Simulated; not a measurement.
# V_F (−1) in a 54-atom cell of KF (Fm-3m), part 2 of 2

How does the lattice of KF (Fm-3m) respond to V_F at charge −1, and which states lie at the filling edge? The model is a cell of 54 host atoms with 1 F taken out.

Plane-wave PAW DFT, PBEsol; relaxation and single points of a defect supercell at fixed charge in a uniform background.

So far: Set-up; Geometry, PBEsol.

### 3. Single point

Level of this step: plane-wave PAW DFT, PBEsol; single point of a charged defect supercell on the structure relaxed with PBEsol; PAW set soft_1.

Defect states can disperse in a cell of this size, so the energy is taken again at a 2×2×2 shifted mesh, on the relaxed structure. This run also reports how far each state near the gap is spread.

The sampling is now a 2×2×2 shifted mesh.

Input file qm1.point/input.yaml:

```yaml
crystal:
  checkpoint: "../qm1.relax.run"
  host: checkpoint
total_charge: -1
basis:
  ecutwfc: 420
  xc_grid: 2
hamiltonian:
  xc: pbesol
  pseudopotentials: { kind: paw, paw: { folder: soft_1 }, xc_functional: pbe }
kpoints:
  mp_grid: { grid: [2, 2, 2], shift: [0.5, 0.5, 0.5] }
scf:
  occupations: { method: fermi_dirac, width: 0.01 }
  max_iter: 100
output:
  forces: true
  eigenvalues: true
  charged_corrections:
    epsilon: 2.02
    static_epsilon: 6.21
    defect_position: [0.5, 0.5, 0.5]
  eigenstates: { localisation: true }
  populations: true
  band_densities: [{ bands: [v1, v1] }, { bands: [c1, c1] }]
  write_density: true
  write_potential: true
  volumetric_format: npy
checkpoint:
  read: "../qm1.relax.run"
  write: "../qm1.point.run"
  compress: false
  write_wavefunctions: false
  write_every: 100000
```

Started as:

```bash
$ dft run input.yaml --threads 4 --pin off --max-ram 7536MiB --backend cpu --events-out ev --progress --plain --runs-dir out
```

Numbers of over 12 decimals in the logs are rounded to 6 here.

Log:

```text
[...]
crystal.checkpoint: the structure is that of <dir>, a `relax` run, at its step 4: its result, under pbesol at a charge of -1 e; 53 atoms read, 0 with a starting moment; crystal.structure_sha256 for this input is
[...]
Crystal: 53 atoms, lattice volume = 1009.949 Å³
Basis set: ecut = 420 eV, 19795 PW (Γ), exchange–correlation on 160×160×160 points (8 copies of the dense FFT grid, shifted against one another)
Bands: 266, of which v1, the nominal top of the filled ones, is band 213 counted from 1 (212 counted from 0)
Symmetry: 1 space group operations
[...]
k-points: 4 of 8 (time reversal used)
[...]
SCF iter   7: F=-61804.657231 eV  HF=-61804.657231 eV  |F-HF|=3.42e-8  |Δ(HF+E_count)|=   5.18e-7  Δρ=2.67e-6  dr2=7.83e-8  ethr=2.35e-11  ⟨swp⟩=13.2  Hψ=8679  notcnv=0
SCF 1 converged in 7 iterations: F = -61804.657231 eV  dr2 = 7.83e-8
[...]
SCF converged after 7 iterations
Free energy (F): -61804.657231 eV
[...]
Internal energy: -61804.657231 eV  (E = F + TS)
E sigma→0 (E₀):  -61804.657231 eV
Fermi energy:    7.843562 eV
[...]
--- Forces (eV/Å), atoms counted from 1 ---
  atom   1  K      0.00041916    -0.00040958    -0.00129228
  atom   2  F     -0.00517858    -0.00507040    -0.00440967
  [... 7 atoms left out ...]
  atom  10  F      0.01315470    -0.05151035    -0.03957561
  [... 11 atoms left out ...]
  atom  22  F     -0.05143836     0.00806684    -0.04536182
  [... 1 atom left out ...]
  atom  24  F      0.00458866     0.05549996    -0.05383366
  [... 1 atom left out ...]
  atom  26  F     -0.05297901    -0.04962112     0.01078709
  [... 1 atom left out ...]
  atom  28  K     -0.00702322    -0.00376900     0.06183700
  [... 3 atoms left out ...]
  atom  32  K     -0.00512335     0.06516373    -0.00886817
  [... 1 atom left out ...]
  atom  34  K     -0.05981821     0.00878960     0.00985423
  [... 9 atoms left out ...]
  atom  44  K      0.06454467    -0.00241040    -0.00355056
  [... 1 atom left out ...]
  atom  46  K     -0.00171504    -0.06451649     0.00917171
  [... 3 atoms left out ...]
  atom  50  K      0.01266406     0.00756614    -0.06588872
  [... 3 atoms left out ...]
  max |Σ_I F_I| component: 3.26e-6 eV/Å
--- Charged-cell corrections in eV (Makov–Payne, q = -1.000 e, ε = 2.020 of the electrons, 6.210 with the ions) ---
[...]
E_corr1          = +1.026070  (monopole, q²α_M/2εL)
  F Makov-Payne    = n/a  (the rows are of the electrons' constant alone; dft place-levels tells what screens the charge)
[...]
--- Band table (eV) ---
[...]
[... further k-points left out ...]
--- Löwdin populations: 53 sites ---
  site symbol       q [e]
     0      K      8.1574
     1      F      7.7760
  [... 7 atoms left out ...]
     9      F      7.7803
  [... 11 atoms left out ...]
    21      F      7.7803
  [... 1 atom left out ...]
    23      F      7.7804
  [... 1 atom left out ...]
    25      F      7.7803
  [... 1 atom left out ...]
    27      K      8.3517
  [... 3 atoms left out ...]
    31      K      8.3511
  [... 1 atom left out ...]
    33      K      8.3527
  [... 9 atoms left out ...]
    43      K      8.3517
  [... 1 atom left out ...]
    45      K      8.3521
  [... 3 atoms left out ...]
    49      K      8.3520
  [... 3 atoms left out ...]
  spilling = 0.005552 (of n_electrons = 426.000000)
--- Band densities, each state counted as filled ---
  window                                       electrons  max residual (eV)  cut levels
  bands: [v1, v1]                               2.000000             3.4e-9           0
  bands: [c1, c1]                               2.000000             9.3e-5           0
```

Run time: 97 s. Hardware: 4 threads of Intel Xeon Platinum 8259CL at 2.50GHz (Skylake/Cascade Lake), shared host; peak memory 4.7 GiB; 5.7 min of CPU time.

Under PBEsol at a 2×2×2 shifted mesh the largest force component on this structure is 0.07 eV/Å.

From eigenstates.tsv, first k-point; energies on the run's zero. The participation number counts the atoms that a state is spread over, of 53; bands count from 0.

| spin | band | energy (eV) | occupation | participation | largest share on | share |
| --- | --- | --- | --- | --- | --- | --- |
| both | 207 | 1.314 | 2.00 | 13.6 | F29 | 0.13 |
| both | 208 | 1.315 | 2.00 | 12.9 | F45 | 0.13 |
| both | 209 | 1.321 | 2.00 | 14.5 | F39 | 0.11 |
| both | 210 | 1.337 | 2.00 | 21.5 | F26 | 0.08 |
| both | 211 | 1.338 | 2.00 | 20.8 | F45 | 0.09 |
| both | 212 | 7.194 | 2.00 | 19.9 | K34 | 0.09 |
| both | 213 | 8.277 | 0.00 | 31.9 | K34 | 0.06 |
| both | 214 | 9.063 | 0.00 | 46.6 | F2 | 0.03 |
| both | 215 | 9.379 | 0.00 | 25.9 | K50 | 0.09 |
| both | 216 | 9.380 | 0.00 | 26.0 | K44 | 0.08 |
| both | 217 | 9.677 | 0.00 | 42.0 | K52 | 0.04 |

Under PBEsol at the first k-point of a 2×2×2 shifted mesh, the highest filled state is spread over 20 of 53 atoms, and the lowest empty one, 1.08 eV above it, is spread over 32 of 53 atoms.

Löwdin populations of the atoms near the centre, and their excess over far atoms of the same element, which can also hold differences between inequivalent host sites (the log counts sites from 0):

| atom | distance from the centre (Å) | electrons | excess |
| --- | --- | --- | --- |
| K28 | 2.72 | 8.352 | 0.198 |
| K44 | 2.73 | 8.352 | 0.198 |
| K32 | 2.73 | 8.351 | 0.198 |
| K34 | 2.74 | 8.353 | 0.199 |
| K46 | 2.74 | 8.352 | 0.199 |
| K50 | 2.75 | 8.352 | 0.199 |
| F22 | 3.80 | 7.780 | 0.004 |
| F10 | 3.80 | 7.780 | 0.004 |

Smooth density of the highest filled band in the ac plane at fractional y = 0.500, through the centre, with atoms of F within 0.45 Å of it.

Ten steps, logarithmic in the rise over the least value, from '_' (0.000 Å⁻³) to '@' (0.058 Å⁻³), each cell a mean:
```
..............................................______............
............................................______________......
......::--..____..::::::..____::::..........______....______....
........--****::..::--::::__::****::__........____::==--..____..
......__..**##==__::------::..++##++..__........____::--::____..
........__..::....--==++++====::::::____..........______________
......::::::::::--++++********++==--::::::::::......__________..
......::::----==++****##########****++==----::::..........__....
........::::--==++**##%%%%%%%%%%%%##**++++==--::................
......____..::==++**##%%@@@@@@@@@@%%%%##**++--::______..........
......__..--::::==**##%%@@@@@@@@@@@@@@%%##**==::__----..........
......::--####::--++##%%%%@@@@@@@@@@@@@@%%##**==..**%%==::::....
........::==**==..==**##%%@@@@@@@@@@@@@@%%%%**++----**++::......
..........__..____--++**##%%@@@@@@@@@@@@%%%%##**==--....____....
..............__..::--++**##%%%%@@@@@@@@%%%%##**++==--..........
..................::----==++**##%%%%%%%%%%####**++==--::::......
....______........::::::----==++****######****++==----::::::....
..____________........::......::--==++++++++++--::..............
..______....____..........__::++==::--======--::..==++::__......
..______--==--____........__::**%%++__::------::..**%%++..__....
....____..----..____..........::==--____::::::::....====--......
......________________..........::..____....::::....__..::::....
........____________............................................
................................................................
```
Columns run along a (11.3 Å), rows up along c (11.3 Å). Atoms in or near the plane, at fractional coordinates: F at (0.17, 0.17), F at (0.16, 0.50), F at (0.16, 0.84), F at (0.50, 0.16), F at (0.50, 0.84), F at (0.84, 0.16), F at (0.84, 0.50), F at (0.83, 0.83).

Smooth density of the lowest empty band in the ac plane at fractional y = 0.500, through the centre, with atoms of F within 0.45 Å of it.

Ten steps, logarithmic in the rise over the least value, from '_' (0.03 × 1e-2 Å⁻³) to '@' (1.82 × 1e-2 Å⁻³), each cell a mean:
```
++++++==++++++++++++++++==------========++++++++++++++++++**++++
++==--..::--==++++++++==--..____..--====++++====::::--==++++**++
++==..==##**----==++++==--__++##**::::====++==--__==**==--++++++
++++--==@@@@##::--==++==--..++@@@@##..::======--..**@@@@++::++++
++++==::++##**--::========--..++##**::..--======--::**%%**..==++
++++++==--::..__::==++++++==--..______..--========--::::..__--++
++++++++====----==++++******++==--::..::::--============----==++
++++++++++======++****########**++==--::::----============++++++
++============++++**####%%%%%%%%##**++==--::::------======++++++
==--::....::--==++**##%%%%%%@@%%%%%%##**==--::........::--======
==::__--**++::::==++##%%%%@@@@@@@@@@%%##**++--..__--++==..--====
==--..++@@@@**..::==**##%%@@@@@@@@@@@@%%##**++::__==%%@@**..::==
====--::**%%**::__--++**##%%@@@@@@@@@@%%%%##**==::::**@@##--..--
======--::::::____..--==**##%%%%@@@@@@%%%%##**++==--..----__..--
==++======--::::::::::--==**####%%%%%%%%%%####**++==----::::--==
++++++++++======------::--==++**####%%%%####****++++==========++
++++================----::::--==++************++========++++++++
++==--::::--==========--::..__..::==++++++++++==--::--====++++++
++==::..++==::--========::__::--::..--====++==--__::==----==++++
++++--::%%@@##::--======--..++%%%%**..--======--..++%%@@++::==++
++++++--++%%%%==..==++====::::##@@%%--..====++==----##@@%%----++
++**++++--::::__..==++++====::::====__..--==++++++==::====..--++
++******++++==--====++++++====--::....--==++++++++++++==----==++
++++++++++++++++++++++++++================++++++++++++++++++++++
```
Columns run along a (11.3 Å), rows up along c (11.3 Å). Atoms in or near the plane, at fractional coordinates: F at (0.17, 0.17), F at (0.16, 0.50), F at (0.16, 0.84), F at (0.50, 0.16), F at (0.50, 0.84), F at (0.84, 0.16), F at (0.84, 0.50), F at (0.83, 0.83).

Electrostatic potential energy in the ac plane at fractional y = 0.500, through the centre, with atoms of F within 0.45 Å of it. With pseudopotentials it is smooth inside the atoms' cores, unlike the true potential.

Ten even steps from '0' (-34 eV) to '9' (10 eV), each cell a mean:
```
99999999999999999999999999999999
99999999999999999999999999999999
99952379999999424899999984369999
99960017999999400289999982005999
99995115999999841169999997102899
99999878999999998799999999867999
99999999999999999999999999999999
99999999999999999999999999999999
99999999999999999999999999999999
99999999999999999999999999999999
99963589999999999999999994369999
99950027999999999999999993004999
99994005999999999999999997201799
99999768999999999999999999977999
99999999999999999999999999999999
99999999999999999999999999999999
99999999999999999999999999999999
99999999999999999999999999999999
99973479999999546999999995479999
99960016999999300399999983004999
99995103999999820069999997201799
99999867999999996589999999866899
99999999999999999999999999999999
99999999999999999999999999999999
```
Columns run along a (11.3 Å; values clipped at the 3rd and 97th percentile), rows up along c (11.3 Å). Atoms in or near the plane, at fractional coordinates: F at (0.17, 0.17), F at (0.16, 0.50), F at (0.16, 0.84), F at (0.50, 0.16), F at (0.50, 0.84), F at (0.84, 0.16), F at (0.84, 0.50), F at (0.83, 0.83).

From the caveats of place-levels on the PBEsol run of this state at a 2×2×2 shifted mesh, each cut to its opening words:

- charge −1: it parts from the run at its places by a charge that spreads by about 1.9 Å along one vector (1.6 Å or more is wide), by its potential at epsilon 2.02, taken [...]
- charge −1: a band-filling correction moves a carrier to the host's band edge, which changes its energy by -0.089 eV
- charge −1: its alignment with the host at atomic sites is doubtful: the cell is too small to show whether the defect's potential has decayed: take a larger one

### 4. Summary of results

| Property | Result |
| --- | --- |
| charge | −1 |
| total moment | none, the run has no spin polarisation |
| energy gained in the first finished relaxation of this state as set up | 0.28 eV, from the randomly displaced start |
| largest displacement from the ideal sites | 0.08 Å |
| atoms nearest to the centre | K 2.72, K 2.73, K 2.73, K 2.74, K 2.74, K 2.75 Å |
| highest filled state at the first k-point | spread over 20 of 53 atoms |
| lowest empty state at the first k-point | 1.08 eV above it, spread over 32 of 53 atoms |

**Reading.** At charge −1 the cell relaxes by 0.28 eV from its start (a figure that depends in part on that start) in its first finished relaxation; after the last one (PBEsol) atoms stand up to 0.08 Å from the ideal sites; at the first k-point the highest filled state is spread over 20 of 53 atoms and the lowest empty one lies 1.08 eV above it. place-levels (PBEsol) holds charge −1 at 0 μB, and puts (0/−1) at 6.25 eV (with band filling) above the valence top, with a gap of 6.15 eV. The energy fell by 0.275 eV from the randomly displaced start; against the sites as typed, K46 ends farthest off, by 0.08 Å, once the mean shift is taken out. Against a neutral run at the same places, place-levels reads the difference in charge as wide (1.93 Å where it is widest against the cell, wide from 1.59 Å); the carrier so read can be that of either run. Under PBEsol at a 2×2×2 shifted mesh, the place-levels run that reads this state adds a band-filling term of -0.09 eV, which it does where it finds carriers beyond a band edge of the host. What this leaves open: PBEsol makes the gap too small and tends to spread out bound carriers.

[Logs are printed without paths, hosts, clocks, repeated set-up lines and the standing remarks that a program may print on its own settings, such as how far it seeks lower states.]

[Hosts, paths, dates, database ids (printed as entryN), source tags and the programs' standing remarks are cut or masked in the printed files.]

[A defect's name tells the site on which it was built; relaxed atoms can leave that site.]

[For some hosts the program warned that the k-mesh of the response run may be too coarse for force constants and the static dielectric constant; such warnings are not shown here.]
